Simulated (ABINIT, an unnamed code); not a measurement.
**How the form of the self-energy moves the gap of MoSe2 (P6_3/mmc)**

Aim: compare treatments of exchange, screening and correlation for the gap of MoSe2 (P6_3/mmc).

Method: PBE and many-body steps on it, plane waves, in ABINIT 10.8.3.

The database entry behind the starting cell has ideal inner coordinates that were not refined, so it need not match the best structure at ambient conditions.

**1. Starting point**

It takes space group P6_3/mmc (No. 194, hexagonal). Conventional cell: a = 3.288 Å, b = 3.288 Å, c = 12.900 Å, α = 90.00°, β = 90.00°, γ = 120.00°. Nearest to Mo lie 6 Se at 2.49 Å. Nearest to Se lie 3 Mo at 2.49 Å. Farther neighbours and most contacts between anions are not listed.

The cell and positions come from the Crystallography Open Database and are kept as given unless a step says otherwise.

**2. Empty states on the mesh, 3×3×1 mesh, 299 bands**

This step: ABINIT 10.8.3; DFT, PBE, plane waves, norm-conserving pseudopotentials.

The sums over transitions need many empty states on a uniform mesh; this step solves for them.

run.abi reads:

```
acell 3*1.0 Angstrom
rprim 
  3.287999999975 0.000000000006 0.000000000000
  -1.643999999993 2.847491527619 0.000000000000
  0.000000000000 0.000000000000 12.900000000000
ntypat 2
znucl 42 34
natom 6
typat 1 1 2 2 2 2
xred 
  0.333333333333 0.666666666667 0.250000000000
  0.666666666667 0.333333333333 0.750000000000
  0.333333333333 0.666666666667 0.625000000000
  0.666666666667 0.333333333333 0.125000000000
  0.333333333333 0.666666666667 0.875000000000
  0.666666666667 0.333333333333 0.375000000000
pp_dirpath "pseudos"
pseudos "Mo.upf, Se.upf"
ecut 48
ngkpt 3 3 1
nshiftk 1
shiftk 0 0 0
kptopt 1
chksymbreak 0
iscf -2
irdden 1
istwfk *1
nband 299
nbdbuf 26
tolwfr 1e-09
nstep 60
prtvol 0
indata_prefix "in"
outdata_prefix "out"
tmpdata_prefix "tmp"
```

Run with:

```
$ OMP_NUM_THREADS=1 mpirun -n 3 abinit run.abi > log
```

Numbers of over 12 decimals in the logs are rounded to 6 here.

What it wrote:

```text
.Version 10.8.3 of ABINIT. v10.8.2 released Aug 2026.

 Symmetries : space group P6_3/m m c (#194); Bravais hP (primitive hexag.)
[... echo of the input left out ...]
== DATASET  1 ==================================================================
-   mpi_nproc: 3, omp_nthreads: 1 (-1 if OMP is not activated)

--- !DatasetInfo
iteration_state: {dtset: 1, }
dimensions: {natom: 6, nkpt: 3, mband: 299, nsppol: 1, nspinor: 1, nspden: 1, mpw: 12966, }
cutoff_energies: {ecut:  48.0, pawecutdg:  -1.0, }
[...]
3.05247    3.05633    3.05633    3.06458    3.06458    3.07495    3.09185    3.09673
   3.09673    3.10367    3.14294    3.16540    3.16571    3.17838    3.19591    3.19713
   3.20187    3.20879    3.21305
 prteigrs : prtvol=0 or 1, do not print more k-points.

== END DATASET(S) ==============================================================
================================================================================

 -outvars: echo values of variables after computation  --------
            nband         299
             nkpt           3
          spgroup         194
 [... the other variables as echoed above ...]

 Calculation completed.
```

Wall time 3.9 min (3 MPI ranks of Arm Neoverse V1, shared host); peak memory 0.5 GiB.

This step gave:

- gap: 0.8933 eV
- k of the valence top: 0, 0, 0
- k of the conduction bottom: 0.3333, 0.3333, 0
- least direct gap: 1.376 eV
- k points computed: 3
- lowest point of the top converged band, above the valence top: 71.0868 eV

On this mesh the gap is 0.893 eV.

The density comes from a self-consistent run that is not shown.

**3. Screening, 3×3×1 mesh, 148 bands, screening to 114.3 eV**

The RPA dielectric matrix is built and inverted for each q.

This step: RPA screening on PBE, plane waves, norm-conserving pseudopotentials.

Edit run.abi of step 2 so:

```diff
@@ -24,10 +24,11 @@
 chksymbreak 0
-iscf -2
-irdden 1
 istwfk *1
-nband 299
-nbdbuf 26
-tolwfr 1e-09
-nstep 60
-prtvol 0
+occopt 1
+irdwfk 1
+optdriver 3
+nband 148
+ecuteps 4.2
+inclvkb 2
+awtr 1
+symchi 1
 indata_prefix "in"
```

Run with:

```
$ OMP_NUM_THREADS=1 mpirun -n 4 abinit run.abi > log
```

What it wrote:

```text
.Version 10.8.3 of ABINIT. v10.8.2 released Aug 2026.

 Symmetries : space group P6_3/m m c (#194); Bravais hP (primitive hexag.)
[... echo of the input left out ...]
== DATASET  1 ==================================================================
-   mpi_nproc: 4, omp_nthreads: 1 (-1 if OMP is not activated)

--- !DatasetInfo
iteration_state: {dtset: 1, }
dimensions: {natom: 6, nkpt: 3, mband: 148, nsppol: 1, nspinor: 1, nspden: 1, mpw: 12966, }
cutoff_energies: {ecut:  48.0, pawecutdg:  -1.0, }
electrons: {nelect:   1.24000000E+02, charge:   0.00000000E+00, occopt:   1.00000000E+00, tsmear:   1.00000000E-02, }

 SCREENING: Calculation of the susceptibility and dielectric matrices

 Based on a program developped by R.W. Godby, V. Olevano, G. Onida, and L. Reining.
 Incorporated in ABINIT by V. Olevano, G.-M. Rignanese, and M. Torrent.
.Using double precision arithmetic ; gwpc =  8

[... cell and pseudopotentials left out ...]
--------------------------------------------------------------------------------

 ==== K-mesh for the wavefunctions ====
 Number of points in the irreducible wedge :     3
[... list of points left out ...]
 Together with 24 symmetry operations and time-reversal symmetry
 yields     9 points in the full Brillouin Zone.

 ==== Q-mesh for the screening function ====
 Number of points in the irreducible wedge :     3
[... list of points left out ...]
 Together with 24 symmetry operations and time-reversal symmetry
 yields     9 points in the full Brillouin Zone.

 setmesh: FFT mesh size selected  =    24x   24x  100
          total number of points  =        57600

 vcoul_init : cutoff-mode = AUXILIARY_FUNCTION
 q-points for optical limit:   1
     1)      0.000010    0.000020    0.000030

- screening: taking advantage of time-reversal symmetry
- Maximum band index for partially occupied states nbvw = 62
- Remaining bands to be divided among processors   nbcw = 86
- Number of bands treated by each node ~21

 Number of electrons calculated from density =  124.0000; Expected =  124.0000
 average of density, n =  0.152139
 r_s =    1.1620
 omega_plasma =   37.6250 [eV]

 calculating chi0 at frequencies [eV] :
  1    0.000000E+00    0.000000E+00
  2    0.000000E+00    3.762497E+01

--------------------------------------------------------------------------------
  q-point number  1        q = ( 0.000000, 0.000000, 0.000000) [r.l.u.]
--------------------------------------------------------------------------------
[... chi0 elements left out ...]
 For q-point:  0.000010 0.000020 0.000030
  dielectric constant =  18.6494
  dielectric constant without local fields =  21.0088

  Average fulfillment of the sum rule on Im[epsilon] for q-point    1 :     35.21  [%]
[... wings left out ...]
  q-point number  2        q = ( 0.333333, 0.000000, 0.000000) [r.l.u.]
--------------------------------------------------------------------------------
[... chi0 elements left out ...]
  Average fulfillment of the sum rule on Im[epsilon] for q-point    2 :     33.03  [%]

 [... 1 further q-points ...]
```

Run time: 72 s. Hardware: 4 MPI ranks; peak memory 1.8 GiB; 4.8 min of CPU time.

This step gave:

```yaml
eps_infinity_with_local_fields_on_this_mesh_along_the_program_s_q_direction: 18.65
the_same_without_local_fields: 21.01
plasma_frequency: 37.62 eV
plane_waves_in_the_screening_matrix: 329
```

Local fields lower ε∞ by 11 %. On a Γ-centred mesh this coarse the value itself is usually too large, while a short band sum pulls it down.

**4. G0W0, Godby-Needs plasmon pole**

The self-energy is evaluated for the states that the input lists, and the levels follow from it, in one-shot runs by the linearised quasiparticle equation.

This step: G0W0 on PBE, plane waves, norm-conserving pseudopotentials.

Edit run.abi of step 3 so:

```diff
@@ -27,8 +27,17 @@
 irdwfk 1
-optdriver 3
+optdriver 4
 nband 148
+gwcalctyp 0
+ecutsigx 48
+symsigma 1
+nkptgw 2
+kptgw 
+  0.0000000000 0.0000000000 0.0000000000
+  0.3333333333 0.3333333333 0.0000000000
+bdgw 
+  61 64
+  61 64
 ecuteps 4.2
-inclvkb 2
-awtr 1
-symchi 1
+irdscr 1
+ppmodel 1
 indata_prefix "in"
```

What it wrote:

```text
.Version 10.8.3 of ABINIT. v10.8.2 released Aug 2026.

 Symmetries : space group P6_3/m m c (#194); Bravais hP (primitive hexag.)
[... echo of the input left out ...]
== DATASET  1 ==================================================================
-   mpi_nproc: 4, omp_nthreads: 1 (-1 if OMP is not activated)

--- !DatasetInfo
iteration_state: {dtset: 1, }
dimensions: {natom: 6, nkpt: 3, mband: 148, nsppol: 1, nspinor: 1, nspden: 1, mpw: 12966, }
cutoff_energies: {ecut:  48.0, pawecutdg:  -1.0, }
electrons: {nelect:   1.24000000E+02, charge:   0.00000000E+00, occopt:   1.00000000E+00, tsmear:   1.00000000E-02, }

 SIGMA: Calculation of the GW corrections

 Based on a program developped by R.W. Godby, V. Olevano, G. Onida, and L. Reining.
 Incorporated in ABINIT by V. Olevano, G.-M. Rignanese, and M. Torrent.
.Using double precision arithmetic ; gwpc =  8

[... cell and pseudopotentials left out ...]
--------------------------------------------------------------------------------

 ==== K-mesh for the wavefunctions ====
 Number of points in the irreducible wedge :     3
[... list of points left out ...]
 Together with 24 symmetry operations and time-reversal symmetry
 yields     9 points in the full Brillouin Zone.

 ==== Q-mesh for screening function ====
 Number of points in the irreducible wedge :     3
[... list of points left out ...]
 Together with 24 symmetry operations and time-reversal symmetry
 yields     9 points in the full Brillouin Zone.

 vcoul_init : cutoff-mode = AUXILIARY_FUNCTION
 q-points for optical limit:   1
     1)      0.000010    0.000020    0.000030
 setmesh: FFT mesh size selected  =    36x   36x  160
          total number of points  =       207360

 Number of electrons calculated from density =  124.0000; Expected =  124.0000
 average of density, n =  0.152139
 r_s =    1.1620
 omega_plasma =   37.6250 [eV]

 === KS Band Gaps ===
  >>>> For spin  1
   Minimum direct gap =   1.3759 [eV], located at k-point      :   0.3333  0.3333  0.0000
   Fundamental gap    =   0.8933 [eV], Top of valence bands at :   0.0000  0.0000  0.0000
                                       Bottom of conduction at :   0.3333  0.3333  0.0000
 SIGMA fundamental parameters:
 PLASMON POLE MODEL  1
 number of plane-waves for SigmaX                12965
 number of plane-waves for SigmaC and W            329
 number of plane-waves for wavefunctions         12965
 number of bands                                   148
 number of independent spin polarizations            1
 number of spinorial components                      1
 number of k-points in IBZ                           3
 number of q-points in IBZ                           3
 number of symmetry operations                      24
 number of k-points in BZ                            9
 number of q-points in BZ                            9
 number of frequencies for dSigma/dE                 9
 frequency step for dSigma/dE [eV]                0.25
 number of omega for Sigma on real axis              0
 max omega for Sigma on real axis  [eV]           0.00
 zcut for avoiding poles [eV]                     0.10

 EPSILON^-1 parameters (SCR file):
 dimension of the eps^-1 matrix on file            329
 dimension of the eps^-1 matrix used               329
 number of plane-waves for wavefunctions         12965
 number of bands                                   148
 number of q-points in IBZ                           3
 number of frequencies                               2
 number of real frequencies                          1
 number of imag frequencies                          1

 matrix elements of self-energy operator (all in [eV])

 Perturbative Calculation

--- !SelfEnergy_ee
iteration_state: {dtset: 1, }
kpoint     : [   0.000,    0.000,    0.000, ]
spin       : 1
KS_gap     :    2.414
QP_gap     :    2.901
Delta_QP_KS:    0.487
data: !SigmaeeData |
     Band     E0 <VxcDFT>   SigX SigC(E0)      Z dSigC/dE  Sig(E)    E-E0       E
       61   8.363 -14.845 -17.268   2.511   0.801  -0.248 -14.774   0.070   8.434
       62   9.239 -16.940 -17.760   1.441   0.785  -0.274 -16.453   0.487   9.726
       63  11.653 -16.438 -11.846  -3.369   0.796  -0.257 -15.465   0.974  12.627
       64  11.653 -16.438 -11.846  -3.369   0.796  -0.257 -15.465   0.974  12.627

--- !SelfEnergy_ee
iteration_state: {dtset: 1, }
kpoint     : [   0.333,    0.333,    0.000, ]
spin       : 1
KS_gap     :    1.376
QP_gap     :    1.958
Delta_QP_KS:    0.583
data: !SigmaeeData |
     Band     E0 <VxcDFT>   SigX SigC(E0)      Z dSigC/dE  Sig(E)    E-E0       E
       61   8.583 -16.294 -17.494   1.742   0.785  -0.273 -15.868   0.426   9.009
       62   8.756 -16.800 -17.932   1.752   0.785  -0.274 -16.314   0.486   9.242
       63  10.132 -17.558 -12.754  -3.438   0.782  -0.279 -16.490   1.068  11.201
       64  10.132 -17.558 -12.754  -3.438   0.782  -0.279 -16.490   1.068  11.201

== END DATASET(S) ==============================================================
================================================================================

 -outvars: echo values of variables after computation  --------
           etotal      0.0000000000E+00
            nband         148
             nkpt           3
          spgroup         194
 [... the other variables as echoed above ...]

 Calculation completed.
```

The job ended after 14 s (4 MPI ranks; peak memory 1.5 GiB).

This step gave:

```
G0W0 gap on the points computed              : 1.475 eV
starting gap on the mesh                     : 0.8933 eV
k of the valence top                         : 0, 0, 0
k of the conduction bottom                   : 0.3333, 0.3333, 0
Z at the valence top                         : 0.785
Z at the conduction bottom                   : 0.782
least direct G0W0 gap on the computed points : 1.959 eV
```

The gap on the mesh goes from 0.89 eV to 1.47 eV, a correction of +0.58 eV.

**5. G0W0, Hybertsen-Louie plasmon pole**

Edit run.abi of step 4 so:

```diff
@@ -41,3 +41,3 @@
 irdscr 1
-ppmodel 1
+ppmodel 2
 indata_prefix "in"
```

What it wrote:

```text
.Version 10.8.3 of ABINIT. v10.8.2 released Aug 2026.

 Symmetries : space group P6_3/m m c (#194); Bravais hP (primitive hexag.)
[... echo of the input left out ...]
== DATASET  1 ==================================================================
-   mpi_nproc: 4, omp_nthreads: 1 (-1 if OMP is not activated)

--- !DatasetInfo
iteration_state: {dtset: 1, }
dimensions: {natom: 6, nkpt: 3, mband: 148, nsppol: 1, nspinor: 1, nspden: 1, mpw: 12966, }
cutoff_energies: {ecut:  48.0, pawecutdg:  -1.0, }
electrons: {nelect:   1.24000000E+02, charge:   0.00000000E+00, occopt:   1.00000000E+00, tsmear:   1.00000000E-02, }

 SIGMA: Calculation of the GW corrections

 Based on a program developped by R.W. Godby, V. Olevano, G. Onida, and L. Reining.
 Incorporated in ABINIT by V. Olevano, G.-M. Rignanese, and M. Torrent.
.Using double precision arithmetic ; gwpc =  8

[... cell and pseudopotentials left out ...]
--------------------------------------------------------------------------------

 ==== K-mesh for the wavefunctions ====
 Number of points in the irreducible wedge :     3
[... list of points left out ...]
 Together with 24 symmetry operations and time-reversal symmetry
 yields     9 points in the full Brillouin Zone.

 ==== Q-mesh for screening function ====
 Number of points in the irreducible wedge :     3
[... list of points left out ...]
 Together with 24 symmetry operations and time-reversal symmetry
 yields     9 points in the full Brillouin Zone.

 vcoul_init : cutoff-mode = AUXILIARY_FUNCTION
 q-points for optical limit:   1
     1)      0.000010    0.000020    0.000030
 setmesh: FFT mesh size selected  =    36x   36x  160
          total number of points  =       207360

 Number of electrons calculated from density =  124.0000; Expected =  124.0000
[...]
number of omega for Sigma on real axis              0
 max omega for Sigma on real axis  [eV]           0.00
 zcut for avoiding poles [eV]                     0.10

 EPSILON^-1 parameters (SCR file):
 dimension of the eps^-1 matrix on file            329
 dimension of the eps^-1 matrix used               329
 number of plane-waves for wavefunctions         12965
 number of bands                                   148
 number of q-points in IBZ                           3
 number of frequencies                               2
 number of real frequencies                          1
 number of imag frequencies                          1

 matrix elements of self-energy operator (all in [eV])

 Perturbative Calculation

--- !SelfEnergy_ee
iteration_state: {dtset: 1, }
kpoint     : [   0.000,    0.000,    0.000, ]
spin       : 1
KS_gap     :    2.414
QP_gap     :    2.974
Delta_QP_KS:    0.560
data: !SigmaeeData |
     Band     E0 <VxcDFT>   SigX SigC(E0)      Z dSigC/dE  Sig(E)    E-E0       E
       61   8.363 -14.845 -17.268   2.214   0.874  -0.144 -15.028  -0.183   8.180
       62   9.239 -16.940 -17.760   1.335   0.867  -0.153 -16.494   0.446   9.685
       63  11.653 -16.438 -11.846  -3.440   0.872  -0.146 -15.433   1.006  12.659
[...]
--- !SelfEnergy_ee
iteration_state: {dtset: 1, }
kpoint     : [   0.333,    0.333,    0.000, ]
spin       : 1
KS_gap     :    1.376
QP_gap     :    2.122
Delta_QP_KS:    0.746
data: !SigmaeeData |
     Band     E0 <VxcDFT>   SigX SigC(E0)      Z dSigC/dE  Sig(E)    E-E0       E
[...]
63  10.132 -17.558 -12.754  -3.427   0.863  -0.158 -16.369   1.189  11.321
       64  10.132 -17.558 -12.754  -3.427   0.863  -0.158 -16.369   1.189  11.321

== END DATASET(S) ==============================================================
================================================================================

 -outvars: echo values of variables after computation  --------
           etotal      0.0000000000E+00
            nband         148
             nkpt           3
          spgroup         194
 [... the other variables as echoed above ...]

 Calculation completed.
```

Wall time 14 s (4 MPI ranks); peak memory 1.5 GiB.

This step gave:

```yaml
g0w0_gap_on_the_points_computed: 1.636 eV
starting_gap_on_the_mesh: 0.8933 eV
k_of_the_valence_top: 0, 0, 0
k_of_the_conduction_bottom: 0.3333, 0.3333, 0
z_at_the_valence_top: 0.867
z_at_the_conduction_bottom: 0.863
least_direct_g0w0_gap_on_the_computed_points: 2.122 eV
```

Against G0W0 in ABINIT (3×3×1 mesh, 148 bands, screening to 114.3 eV, Godby-Needs plasmon pole), the gap moves by +0.161 eV.

(Part 1 of 2 ends here.)

[Paths, hosts, dates, memory and timing lines, banners, echoed tables and standing remarks are left out of the program output.]

[Logs are printed without paths, hosts, clocks, repeated set-up lines and the standing remarks that a program may print on its own settings, such as how far it seeks lower states.]

[Runs of the session that timed out or met a known fault of the program may be left out.]

[Hosts, paths, dates, database ids (printed as entryN), source tags and the programs' standing remarks are cut or masked in the printed files.]

[G0W0 gaps are taken among the corrected bands and points alone; a level outside them can change the order at an edge.]

[Where the unnamed code stands beside ABINIT at settings called matched, ABINIT's density can come from a denser mesh and the files from another edition; pairs whose starting gaps differed by over 0.03 eV were left out, so agreement reads better than it is.]
